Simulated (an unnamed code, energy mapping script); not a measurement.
# Spin model of BaCoSO from collinear orders, part 2 of 2

Wanted: the magnetic order of BaCoSO, its couplings and an estimate of its ordering temperature, by PBE.

PBE; plane waves, collinear spin, no spin–orbit coupling.

So far. Step 5 (Compensated +−−+ start in cell B (16 atoms)): The run ends antiferromagnetic, 10.19 meV a magnetic atom above the parallel order of its cell (energies taken at zero occupation width, not the printed F). Step 6 (Run 5 (compensated +−+−; cell B, 16 atoms)): The run ends antiferromagnetic, 97.97 meV a magnetic atom below the parallel order of its cell (energies taken at zero occupation width, not the printed F).

In doubt: warnings of the run leave room for a lower electronic state (steps 7, 8, 9), so energies may not be the lowest and differences between runs may mislead.

**7. Uncompensated +++− start in cell B (16 atoms)**

This order reverses 1 of the 2 neighbours at 3.94 Å, 1 of the 2 neighbours at 4.04 Å and 2 of the 4 neighbours at 5.46 Å, counted for an average magnetic atom.

File input.yaml:

```yaml
crystal:
  lattice:
    - [0.0, 0.0, -6.179544]
    - [2.01771, -6.456897, 0.0]
    - [-8.07084, 0.0, 0.0]
  atoms:
    - { symbol: Ba, position: [0.75, 0.227244, 0.306811] }
    - { symbol: Ba, position: [0.75, 0.227244, 0.806811] }
    - { symbol: Ba, position: [0.25, 0.772756, 0.193189] }
    - { symbol: Ba, position: [0.25, 0.772756, 0.693189] }
    - { symbol: Co, position: [0.75, 0.811278, 0.4528195], spin: 3.0 }
    - { symbol: Co, position: [0.75, 0.811278, 0.9528195], spin: 3.0 }
    - { symbol: Co, position: [0.25, 0.188722, 0.0471805], spin: 3.0 }
    - { symbol: Co, position: [0.25, 0.188722, 0.5471805], spin: -3.0 }
    - { symbol: S, position: [0.75, 0.619134, 0.1547835] }
    - { symbol: S, position: [0.75, 0.619134, 0.6547835] }
    - { symbol: S, position: [0.25, 0.380866, 0.3452165] }
    - { symbol: S, position: [0.25, 0.380866, 0.8452165] }
    - { symbol: O, position: [0.5, 0.0, 0.5] }
    - { symbol: O, position: [0.5, 0.0, 0.0] }
    - { symbol: O, position: [0.0, 0.0, 0.5] }
    - { symbol: O, position: [0.0, 0.0, 0.0] }
magnetization:
  spin_polarized: true
kpoints:
  mp_grid: { grid: [4, 4, 4] }
hamiltonian:
  xc: pbe
scf:
  occupations: { method: fermi_dirac, width: 0.05 }
output:
  eigenvalues: true
```

Started as:

```bash
dft run input.yaml --threads 8 --pin off --max-ram 14336MiB --backend cpu --events-out ev --progress --plain --runs-dir out
```

Numbers of over 12 decimals in the logs are rounded to 6 here.

The program printed:

```text
[...]
Crystal: 16 atoms, lattice volume = 322.032 Å³
Basis set: ecut = 420 eV, 6297 PW (Γ)
Bands: 101, of which v1, the nominal top of the filled ones, is band 78 counted from 1 (77 counted from 0)
Symmetry: 2 space group operations
[...]
k-points: 30 of 64 (time reversal used)
[...]
Starting moments: Σ|m| = 12 μB on 4 of 16 sites
[...]
k-point 0 ↑: bands = [... 74 lower, 7.9520, 8.0386, 8.4115, 8.4717, 8.6942, 8.8374, 8.9982, 10.0187, ... 19 higher]
  k-point 1 ↑: bands = [... 74 lower, 7.9952, 8.0932, 8.2683, 8.3747, 8.6622, 8.8198, 9.0022, 9.8309, ... 19 higher]
  k-point 2 ↑: bands = [... 74 lower, 7.9318, 8.0752, 8.1130, 8.3313, 8.6269, 8.8112, 9.0164, 9.7038, ... 19 higher]
  k-point 29 ↓: bands = [... 74 lower, 8.9900, 9.5918, 9.6396, 9.6614, 9.6786, 9.7857, 9.8822, 9.9869, ... 19 higher]
[key lines of the parts left out:]
SCF converged after 21 iterations
Magnetization: 5.9922 μB (80.9961 up, 75.0039 down)
Free energy (F): -50194.177292 eV
Fermi energy:    9.261272 eV
```

It took 60 s on 8 threads of Arm Neoverse V2, shared host; peak memory 2.4 GiB; 7.8 min of CPU time.

The run ends ferrimagnetic, 43.63 meV a magnetic atom below the parallel order of its cell (energies taken at zero occupation width, not the printed F).

**8. Parallel start in cell C (16 atoms)**

The parallel order again, as the reference for this cell.

This run holds the same structure in another cell (a 6.180 → 4.035 Å, c 8.071 → 12.359 Å, α 107.4 → 90.0°, γ 90.0 → 107.4°).

File input.yaml:

```yaml
crystal:
  lattice:
    - [-4.03542, 0.0, 0.0]
    - [2.01771, -6.456897, 0.0]
    - [0.0, 0.0, 12.359088]
  atoms:
    - { symbol: Ba, position: [0.613622, 0.227244, 0.125] }
    - { symbol: Ba, position: [0.613622, 0.227244, 0.625] }
    - { symbol: Ba, position: [0.386378, 0.772756, 0.375] }
    - { symbol: Ba, position: [0.386378, 0.772756, 0.875] }
    - { symbol: Co, position: [0.905639, 0.811278, 0.125], spin: 3.0 }
    - { symbol: Co, position: [0.905639, 0.811278, 0.625], spin: 3.0 }
    - { symbol: Co, position: [0.094361, 0.188722, 0.375], spin: 3.0 }
    - { symbol: Co, position: [0.094361, 0.188722, 0.875], spin: 3.0 }
    - { symbol: S, position: [0.309567, 0.619134, 0.125] }
    - { symbol: S, position: [0.309567, 0.619134, 0.625] }
    - { symbol: S, position: [0.690433, 0.380866, 0.375] }
    - { symbol: S, position: [0.690433, 0.380866, 0.875] }
    - { symbol: O, position: [0.0, 0.0, 0.25] }
    - { symbol: O, position: [0.0, 0.0, 0.75] }
    - { symbol: O, position: [0.0, 0.0, 0.0] }
    - { symbol: O, position: [0.0, 0.0, 0.5] }
magnetization:
  spin_polarized: true
kpoints:
  mp_grid: { grid: [7, 7, 2] }
hamiltonian:
  xc: pbe
scf:
  occupations: { method: fermi_dirac, width: 0.05 }
output:
  eigenvalues: true
```

The program printed:

```text
[...]
Crystal: 16 atoms, lattice volume = 322.032 Å³
Basis set: ecut = 420 eV, 6319 PW (Γ)
Bands: 101, of which v1, the nominal top of the filled ones, is band 78 counted from 1 (77 counted from 0)
Symmetry: 16 space group operations
[...]
k-points: 32 of 98
[...]
Starting moments: Σ|m| = 12 μB on 4 of 16 sites
[...]
k-point 0 ↑: bands = [... 74 lower, 7.6563, 7.8581, 7.8750, 8.5737, 8.5737, 8.5742, 8.5742, 8.6278, ... 19 higher]
  k-point 1 ↑: bands = [... 74 lower, 7.7406, 7.7406, 8.2065, 8.2065, 8.5998, 8.5998, 8.7153, 8.7153, ... 19 higher]
  k-point 2 ↑: bands = [... 74 lower, 7.6560, 7.9009, 7.9159, 8.5480, 8.5642, 8.5642, 8.5651, 8.5651, ... 19 higher]
  k-point 31 ↓: bands = [... 74 lower, 9.3677, 9.3677, 9.5810, 9.5810, 9.6163, 9.6163, 10.0672, 10.0672, ... 19 higher]
[key lines of the parts left out:]
SCF converged after 15 iterations
Magnetization: 11.9975 μB (83.9988 up, 72.0012 down)
Free energy (F): -50194.008137 eV
Fermi energy:    9.141853 eV
```

The job ended after 30 s (8 threads; peak memory 2.6 GiB; 3.8 min of CPU time).

The run ends ferromagnetic. For each magnetic atom its energy differs from the parallel run of the first cell by 0.00 meV, an error that one common reference would have brought in.

**9. Order 8: compensated +−+−, cell C of 16 atoms**

This order reverses 1 of the 2 neighbours at 3.94 Å, 0 of the 2 neighbours at 4.04 Å and 2 of the 4 neighbours at 5.46 Å, counted for an average magnetic atom.

input.yaml: that of step 8 with these lines changed.

```diff
@@ -11,5 +11,5 @@
     - { symbol: Co, position: [0.905639, 0.811278, 0.125], spin: 3.0 }
-    - { symbol: Co, position: [0.905639, 0.811278, 0.625], spin: 3.0 }
+    - { symbol: Co, position: [0.905639, 0.811278, 0.625], spin: -3.0 }
     - { symbol: Co, position: [0.094361, 0.188722, 0.375], spin: 3.0 }
-    - { symbol: Co, position: [0.094361, 0.188722, 0.875], spin: 3.0 }
+    - { symbol: Co, position: [0.094361, 0.188722, 0.875], spin: -3.0 }
     - { symbol: S, position: [0.309567, 0.619134, 0.125] }
```

The program printed:

```text
[...]
Crystal: 16 atoms, lattice volume = 322.032 Å³
Basis set: ecut = 420 eV, 6319 PW (Γ)
Bands: 101, of which v1, the nominal top of the filled ones, is band 78 counted from 1 (77 counted from 0)
Symmetry: 4 space group operations
[...]
k-points: 32 of 98
[...]
Starting moments: Σ|m| = 12 μB on 4 of 16 sites
[...]
k-point 0 ↑: bands = [... 74 lower, 8.6013, 8.6248, 8.9333, 9.0087, 9.8117, 10.0885, 10.1682, 10.2866, ... 19 higher]
  k-point 1 ↑: bands = [... 74 lower, 8.7655, 8.8158, 8.8183, 8.9567, 9.8182, 10.0922, 10.2240, 10.2389, ... 19 higher]
  k-point 2 ↑: bands = [... 74 lower, 8.6184, 8.6682, 8.9380, 8.9900, 9.8108, 10.1057, 10.1140, 10.2584, ... 19 higher]
  k-point 31 ↓: bands = [... 74 lower, 8.5856, 8.7018, 8.8704, 9.1346, 9.2508, 9.5407, 9.5789, 9.6914, ... 19 higher]
[key lines of the parts left out:]
SCF converged after 15 iterations
Magnetization: 0.0000 μB (78.0000 up, 78.0000 down)
Free energy (F): -50194.134772 eV
Fermi energy:    9.224501 eV
```

Wall time 22 s (8 threads); peak memory 2.5 GiB.

The run ends antiferromagnetic, 32.26 meV a magnetic atom below the parallel order of its cell (energies taken at zero occupation width, not the printed F).

**10. From energies to couplings**

Each energy difference is a sum of couplings weighted by the pairs that the order reverses. A few near shells are fitted to the differences by least squares. Energies are those extrapolated to zero occupation width, not the free energies F.

The orders that converged (zero: parallel moments in the same cell):

| order | atoms | energy (meV a magnetic atom) | moments (μB) | moments kept as typed | opposed neighbours at 3.94, 4.04, 5.46 Å |
| --- | --- | --- | --- | --- | --- |
| parallel in cell A | 8 | 0.00 | 2.23 | yes | 0, 0, 0 |
| compensated +− in cell A | 8 | -80.64 | 2.06 | yes | 2, 0, 4 |
| parallel in cell B | 16 | 0.00 | 2.23 | yes | 0, 0, 0 |
| compensated +−−+ in cell B | 16 | 10.19 | 2.14 | yes | 0, 2, 2 |
| compensated +−+− in cell B | 16 | -97.97 | 2.00 | yes | 2, 2, 2 |
| uncompensated +++− in cell B | 16 | -43.63 | 1.95 to 2.20 | yes | 1, 1, 2 |
| parallel in cell C | 16 | 0.00 | 2.23 | yes | 0, 0, 0 |
| compensated +−+− in cell C | 16 | -32.26 | 2.13 | yes | 1, 0, 2 |

The Heisenberg fit (each pair counts twice, positive J is ferromagnetic):

| pair | distance (Å) | neighbours | J (meV) |
| --- | --- | --- | --- |
| Co–Co | 3.94 | 2 | -27.0 |
| Co–Co | 4.04 | 2 | -0.933 |
| Co–Co | 5.46 | 4 | 3.40 |
| Co–Co | 6.18 | 2 | 2.05 |

These orders cannot tell some unfitted shells from fitted ones: the value at 3.94 Å holds J(3.94) − 2 J(5.64), the value at 4.04 Å holds J(4.04) + J(6.76) + 2 J(7.38), the value at 5.46 Å holds J(5.46) + 2 J(5.64) and the value at 6.18 Å holds J(6.18) + 2 J(7.38); other unfitted shells add to the values wholly or in part. No temperature is drawn.

Limits of this fit: some orders are gapless and others have a gap.

**11. Comparison**

The first set of orders, under PBE+U (3.5 eV), took 24 min of CPU time summed over its finished orders (seed run apart), these 27 min.

| quantity | this set | first set |
| --- | --- | --- |
| J at 3.94 Å, meV | -27.0 | -16.9 |
| J at 4.04 Å, meV | -0.933 | -4.98 |
| J at 5.46 Å, meV | 3.40 | -1.11 |
| J at 6.18 Å, meV | 2.05 | -0.484 |

The coupling that led in the first set goes from -16.9 to -27.0 meV.

**12. What came out**

```
lowest order tried                                              : compensated +−+− in cell B
largest fitted value (a combination of shells), Co–Co at 3.94 Å : -27.0 meV
```

Of the orders tried, BaCoSO prefers the order “compensated +−+− in cell B” under PBE, with 2 of 2 neighbours at 3.94 Å, 2 of 2 neighbours at 4.04 Å and 2 of 4 neighbours at 5.46 Å opposed. The coupling at 3.94 Å is 1.6 times that of the first set, at 1.1 times the CPU time. The largest fitted value is -27 meV, at 3.94 Å. It is a combination of shells that these orders cannot split, so neither its size nor its sign can be laid on that pair alone. The orders also reverse pairs at 5.64, 6.76 and 7.38 Å, which are not fitted, so the fitted values hold their part too. The 5 differences hold only 4 independent equations for a pair model, so the fit of 4 couplings has none to spare and its small miss tests the pair form alone. In the fitted orders moments change by up to 12 % against the parallel run of the same cell, so the mapping is rough. With a near shell that the orders cannot separate, no temperature is given. The fit is in doubt: some orders are gapless and others have a gap. The couplings are then rough, the small ones most of all.

[Logs and program files are shortened in this print: banners, set-up blocks, solver, clock and traceback lines can be left out without a mark of their own.]

[Logs are printed without paths, hosts, clocks, repeated set-up lines and the standing remarks that a program may print on its own settings, such as how far it seeks lower states.]

[Hosts, paths, dates, database ids (printed as entryN), source tags and the programs' standing remarks are cut or masked in the printed files.]

[Where a cell is said to come from a database of computed structures, the database is the Materials Project.]
